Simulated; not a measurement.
# Charge state +1 of Ca_Ga in GaN (F-43m), part 2 of 2

Aim: the structure, spin and electronic states of Ca_Ga in GaN (F-43m) with charge +1. The model is a cell of 54 host atoms with 1 Ga taken out and 1 Ca put in.

Plane-wave PAW DFT, r2SCAN; relaxation and single points of a defect supercell at fixed charge in a uniform background.

So far: The structure; Relaxing the atoms, r2SCAN.

**3. Single point on the relaxed structure**

Level of this step: plane-wave PAW DFT, r2SCAN; single point of a charged defect supercell on the structure relaxed with r2SCAN; PAW set soft_1.

This run also reports how far each state near the gap is spread.

qp1.point/input.yaml

```yaml
crystal:
  checkpoint: "../qp1.relax.run"
  host: checkpoint
total_charge: 1
basis:
  ecutwfc: 500
  xc_grid: 2
hamiltonian:
  xc: r2scan
  pseudopotentials: { kind: paw, paw: { folder: soft_1 } }
kpoints:
  mp_grid: { grid: [2, 2, 2], shift: [0.5, 0.5, 0.5] }
scf:
  occupations: { method: fixed }
  max_iter: 80
output:
  forces: true
  eigenvalues: true
  charged_corrections:
    epsilon: 6.0
    static_epsilon: 10.56
    defect_position: [0.333333, 0.666667, 0.666667]
  eigenstates: { localisation: true }
  populations: true
  band_densities: [{ bands: [v1, v1] }, { bands: [c1, c1] }]
  write_density: true
  write_potential: true
  volumetric_format: npy
checkpoint:
  read: "../qp1.relax.run"
  write: "../qp1.point.run"
  compress: false
  write_wavefunctions: false
  write_every: 100000
```

Command:

```sh
$ dft run input.yaml --threads 4 --pin off --max-ram 15073MiB --backend cpu --events-out ev --progress --plain --runs-dir out
```

Numbers of over 12 decimals in the logs are rounded to 6 here.

What it wrote:

```text
[...]
crystal.checkpoint: the structure is that of <dir>, a `relax` run, at its step 8: its result, under r2scan at a charge of 1 e; 54 atoms read, 0 with a starting moment; crystal.structure_sha256 for this input is
[...]
Crystal: 54 atoms, lattice volume = 614.353 Å³
Basis set: ecut = 500 eV, 15593 PW (Γ), exchange–correlation on 144×144×144 points (8 copies of the dense FFT grid, shifted against one another)
Bands: 295, of which v1, the nominal top of the filled ones, is band 241 counted from 1 (240 counted from 0)
Symmetry: 1 space group operations
[...]
k-points: 4 of 8 (time reversal used)
[...]
Stability of the state it starts from, as read at its close in the unpolarized treatment: not read negative (Ritz values of 1 − χ₀K, real part plus size of imaginary part, from 2.6 to 10, by its mixing steps under no symmetry)
[...]
SCF iter   1: F=—  HF=-110800.479567 eV  |F-HF|=—  |Δ(HF+E_count)|=         —  Δρ=1.73e-6  dr2=1.88e-8  dr2_τ=5.49e-10  ethr=1.23e-11  ⟨swp⟩=3.0  Hψ=2906  notcnv=0
[...]
SCF iter   4: F=-110800.479567 eV  HF=-110800.479567 eV  |F-HF|=7.45e-9  |Δ(HF+E_count)|=   2.50e-9  Δρ=1.19e-6  dr2=9.47e-9  dr2_τ=3.70e-10  ethr=3.91e-12  ⟨swp⟩=4.0  Hψ=5066  notcnv=0
SCF 1 converged in 4 iterations: F = -110800.479567 eV  dr2 = 9.47e-9
[...]
SCF converged after 4 iterations
Free energy (F): -110800.479567 eV
[...]
Internal energy: -110800.479567 eV  (E = F + TS)
E sigma→0 (E₀):  -110800.479567 eV
Fermi energy:    9.451385 eV
[...]
--- Forces (eV/Å), atoms counted from 1 ---
  atom   1  Ga     0.00100298     0.00089088    -0.00029496
  atom   2  N     -0.00056757    -0.00111874    -0.00007035
  [... 15 atoms left out ...]
  atom  18  N     -0.00144481    -0.00079875    -0.00130143
  [... 4 atoms left out ...]
  atom  23  Ga    -0.00046543     0.00094156    -0.00121765
  [... 1 atom left out ...]
  atom  25  Ga    -0.00022111     0.00238911    -0.00177004
  [... 4 atoms left out ...]
  atom  30  N     -0.00036603    -0.00112608     0.00102053
  atom  31  Ga    -0.00001184    -0.00166492    -0.00184759
  [... 2 atoms left out ...]
  atom  34  N     -0.00094188    -0.00158986    -0.00091322
  atom  35  Ca     0.00180613    -0.00213360     0.00092621
  atom  36  N      0.00133446     0.00267062    -0.00023696
  [... 10 atoms left out ...]
  atom  47  Ga     0.00068089     0.00180704    -0.00120296
  [... 5 atoms left out ...]
  atom  53  Ga     0.00061659     0.00306433     0.00123344
  [... 1 atom left out ...]
  max |Σ_I F_I| component: 5.67e-3 eV/Å
--- Charged-cell corrections in eV (Makov–Payne, q = +1.000 e, ε = 6.000 of the electrons, 10.560 with the ions) ---
[...]
E_corr1          = +0.407697  (monopole, q²α_M/2εL)
  F Makov-Payne    = n/a  (the rows are of the electrons' constant alone; dft place-levels tells what screens the charge)
[...]
--- Band table (eV) ---
[...]
[... further k-points left out ...]
--- Löwdin populations: 54 sites ---
  site symbol       q [e]
     0     Ga     12.1485
     1      N      5.7855
  [... 15 atoms left out ...]
    17      N      5.8729
  [... 4 atoms left out ...]
    22     Ga     12.1776
  [... 1 atom left out ...]
    24     Ga     12.1805
  [... 4 atoms left out ...]
    29      N      5.8699
    30     Ga     12.1790
  [... 2 atoms left out ...]
    33      N      5.8734
    34     Ca      8.1705
    35      N      5.9490
  [... 10 atoms left out ...]
    46     Ga     12.1804
  [... 5 atoms left out ...]
    52     Ga     12.1791
  [... 1 atom left out ...]
  spilling = 0.002108 (of n_electrons = 482.000000)
--- Band densities, each state counted as filled ---
  window                                       electrons  max residual (eV)  cut levels
  bands: [v1, v1]                               2.000000             5.1e-7           1
  bands: [c1, c1]                               2.000000             8.1e-7           1
```

Elapsed: 90 s, on 4 threads of Arm Neoverse V1, shared host; peak memory 4.3 GiB.

In the SCF lines HF is the Harris–Foulkes energy and dr2 the Hartree energy of the density residual, in eV; the loop may stop once dr2 is under the threshold and the program's other checks hold. Hψ counts applications of the Hamiltonian.

From eigenstates.tsv, first k-point; energies on the run's zero. The participation number counts the atoms that a state is spread over, of 54; bands count from 0.

```
spin  band  energy (eV)  occupation  participation  largest share on  share
both   235        8.850        2.00           27.9               N16   0.08
both   236        8.853        2.00           27.9               N28   0.08
both   237        9.178        2.00           18.3               N30   0.15
both   238        9.179        2.00           18.0               N18   0.16
both   239        9.234        2.00            4.4               N36   0.45
both   240        9.451        2.00           26.0               N30   0.11
both   241        9.452        0.00           25.9               N18   0.10
both   242       12.401        0.00           52.4                N8   0.02
both   243       13.970        0.00           45.6              Ca35   0.06
both   244       14.163        0.00           47.6              Ca35   0.04
both   245       14.166        0.00           47.3              Ca35   0.04
```

Löwdin populations of the atoms near the centre, and their excess over far atoms of the same element, which can also hold differences between inequivalent host sites (the log counts sites from 0):

```
atom  distance from the centre (Å)  electrons  excess
Ca35                          0.11      8.170       -
 N36                          2.10      5.949   0.170
 N18                          2.24      5.873   0.094
 N34                          2.24      5.873   0.095
 N30                          2.25      5.870   0.091
Ga31                          3.18     12.179   0.033
Ga53                          3.18     12.179   0.034
Ga23                          3.18     12.178   0.032
```

Smooth density of the highest filled band in the ac plane at fractional y = 0.667, through the centre, with atoms of Ga and Ca within 0.45 Å of it.

Ten steps, logarithmic in the rise over the least value, from '_' (0.00 × 1e-2 Å⁻³) to '@' (9.15 × 1e-2 Å⁻³), each cell a mean:
```
==--..________::++##++....::::..__--++==..__......__::
________________..::::::::..________....__________....
::..::::..__..::----::==++==--____..::..::::::____::::
--::--==--::..::==****==++**++--__::====--====::__..--
==--==**++==::::==##%%%%**++**==..::++**++++++==::..::
::::--****++++++==**%%@@@@**====::..==****++++++==....
::..::==++====**##==##%%@@%%==::::======++++--==--::--
**--__..::--==**##**++**####++::--##%%++----::::::--**
++==::____..==##%%####++==++==::::++##**::::..____..--
......______::++##******--..::..__..::::....________..
__....________::----==++==::..______......____________
..::::..________..--==++++==::______..::--::..________
__::::::..________::==****++--..____..::----::..______
__..::::::........__::==++++--..______..::--::..______
____....::..__::==::..::::::::__..--::__..::::..____..
--..____....__..++**::..--==--....==++--__......____::
::..__________..--**==....----::__::++==..__________..
________________..::::::..........__..::..____________
__....____________::--====::______..::::::..__________
..::::::..______..::--++++==::____..--====--::..______
..::----::..__..::--====++++--::__..::======--::..____
__::::----::....::--++**++==--::____..::--====--..____
::__..::--::..::++====****++::....--::..::--==--::::==
**--..........--##%%++--====--..::++**--..::----::::++
```
Columns run along a (9.5 Å), rows up along c (9.5 Å). Atoms in or near the plane, at fractional coordinates: Ga at (0.00, 0.01), Ga at (0.00, 0.33), Ga at (0.99, 0.67), Ga at (0.33, 0.00), Ga at (0.33, 0.33), Ca at (0.33, 0.66), Ga at (0.67, 0.00), Ga at (0.67, 0.33), Ga at (0.67, 0.67).

Smooth density of the lowest empty band in the ac plane at fractional y = 0.667, through the centre, with atoms of Ga and Ca within 0.45 Å of it.

Ten steps, logarithmic in the rise over the least value, from '_' (0.00 × 1e-2 Å⁻³) to '@' (3.64 × 1e-2 Å⁻³), each cell a mean:
```
##**--..______..==**++::..----::..==##++::..------..--
::::::________....::::........______::::..________..::
++==----::....::----==----::____..::====--::..__..--++
**++**##++--::----++++++==--::....--++****++==....==++
++++%%@@%%**====++++**####++--::..::==**####**==..::==
::==%%@@@@%%**####****####**==::....--++**##%%**==....
--..++%%@@%%##%%@@##****##**++--::==--::--++##**====++
%%++::++####****%%%%##**++++==----**##==..::==++==++%%
##**--::==++++++**%%@@%%**==--::..==**++::__..--::::++
::::::__..::----++**####++--::..____....::..____..____
::----::____..--++####**++--::..____::----::..______..
--==++==::..__::++##%%@@%%**--..____::==++==--..____..
::--++++==--..__--**%%@@@@%%++::____..--++++==::..____
__..::++++==::::..--**%%@@%%**--..::....--++++--..____
..__..--====::--++==..==++++++----**==__..::==--::..--
++::__..::--::--##%%==..==++++==--##%%++....::::....==
==--..____..__..++%%**::--++++==::--%%##--..__..____..
......________..::====::..::----....====--::__________
::::::..______..--==++++--....____--++**++==::________
::--====::..____::++**##**==..____--**####**--..______
..--==++==--..__..--**####**--..__::++##%%##**==::..__
__..--++++==::::....--**####++::....::==++##%%**==::::
==__..--====::::==--::==****++----++--__--**%%##++==**
%%++::..::::..::**##==::==++++----####==..==****++==%%
```
Columns run along a (9.5 Å), rows up along c (9.5 Å). Atoms in or near the plane, at fractional coordinates: Ga at (0.00, 0.01), Ga at (0.00, 0.33), Ga at (0.99, 0.67), Ga at (0.33, 0.00), Ga at (0.33, 0.33), Ca at (0.33, 0.66), Ga at (0.67, 0.00), Ga at (0.67, 0.33), Ga at (0.67, 0.67).

Valence density in the ac plane at fractional y = 0.667, through the centre, with atoms of Ga and Ca within 0.45 Å of it. It is the smooth field of the valence electrons, not physical close to the nuclei.

Ten steps, logarithmic in the rise over the least value, from '_' (0 e/Å³) to '@' (36 e/Å³), each cell a mean:
```
%%##--..______::**@@##--..______::**@@##--..______::++
----::..________..--==::..________..--==::..________..
......____________........__________........__________
..::::..__________....::::..________..::::....________
..::::::..__________..::::::..______..::::::::..____..
..::::::......::::......::::....::::..::::::::....::::
++::........--==++==::........::==**++::::::::..::++##
@@**::..____::++****==::____....++@@@@**::......::++@@
%%**::______..--++**++--..______::**%%##--..______::**
----::..______..--====--..________..----::..________..
........__________..::..____________........__________
....::....__________....____________....::....________
..::::::::..________........________..::::::::..______
....::::::............::::::......::....::::::....::::
++::..::::..::==**==::..::::::::==**++::::::::..::==**
@@**::........==@@@@**::........==%%@@##::........==@@
%%##--..______::**@@##--..____..::++@@%%==..______::**
--==::..________::====::..________..--==--..________..
........__________..::....__________........__________
....::....________....::....________....::....________
..::::::::..______..::::::::..______..::::::::..______
....::::::....::::....::--::....::::....::::::....::::
**::::::::..::==**++::::::::..::==**++::::::::..::++##
@@**::........==@@@@**::........++@@@@**::........++@@
```
Columns run along a (9.5 Å), rows up along c (9.5 Å). Atoms in or near the plane, at fractional coordinates: Ga at (0.00, 0.01), Ga at (0.00, 0.33), Ga at (0.99, 0.67), Ga at (0.33, 0.00), Ga at (0.33, 0.33), Ca at (0.33, 0.66), Ga at (0.67, 0.00), Ga at (0.67, 0.33), Ga at (0.67, 0.67).

From the caveats of place-levels on the r2SCAN run of this state at a 2×2×2 shifted mesh, each cut to its opening words:

- charge +1: it parts from the run at its places by a charge that spreads by about 2.2 Å along one vector (1.3 Å or more is wide), by its potential at epsilon 6, taken for [...]
- charge +1: filled levels lie above empty ones at the fixed electron count

**4. What came out**

| Item | Value |
| --- | --- |
| charge | +1 |
| total moment | none, the run has no spin polarisation |
| energy over the lowest state of this charge, uncorrected | 0.29 eV |
| energy gained in the first finished relaxation of this state as set up | 4.35 eV, from the randomly displaced start |
| largest displacement from the ideal sites | 0.30 Å |
| neighbours of Ca35 | N 2.21, N 2.21, N 2.21, N 2.21, Ga 3.14, Ga 3.14, Ga 3.14 Å |
| move of Ca35 off its site | 0.11 Å |
| states at the filling edge | highest filled above lowest empty |

What this shows: At charge +1 the cell relaxes by 4.35 eV from its start (a figure that depends in part on that start) in its first finished relaxation; after the last one (r2SCAN) atoms stand up to 0.30 Å from the ideal sites. place-levels (r2SCAN) holds charge +1 at 2 μB (lowest) and 0 μB (0.23 eV over the lowest), and puts (+1/0) at -0.01 eV above the valence top, with a gap of 2.17 eV. Another run of this charge, with another spin or start, lies 0.29 eV lower under r2SCAN at a 2×2×2 shifted mesh, so this is not the ground state. The energy fell by 4.355 eV from the randomly displaced start; against the sites as typed, N30 ends farthest off, by 0.30 Å, once the mean shift is taken out. Under r2SCAN at a 2×2×2 shifted mesh, the highest filled level lies above the lowest empty one, over k-points or spin channels, which fixed occupations don't describe. Keep in mind: r2SCAN makes the gap too small and tends to spread out bound carriers.

[Logs are printed without paths, hosts, clocks, repeated set-up lines and the standing remarks that a program may print on its own settings, such as how far it seeks lower states.]

[Hosts, paths, dates, database ids (printed as entryN), source tags and the programs' standing remarks are cut or masked in the printed files.]

[A defect's name tells the site on which it was built; relaxed atoms can leave that site.]

[For some hosts the program warned that the k-mesh of the response run may be too coarse for force constants and the static dielectric constant; such warnings are not shown here.]
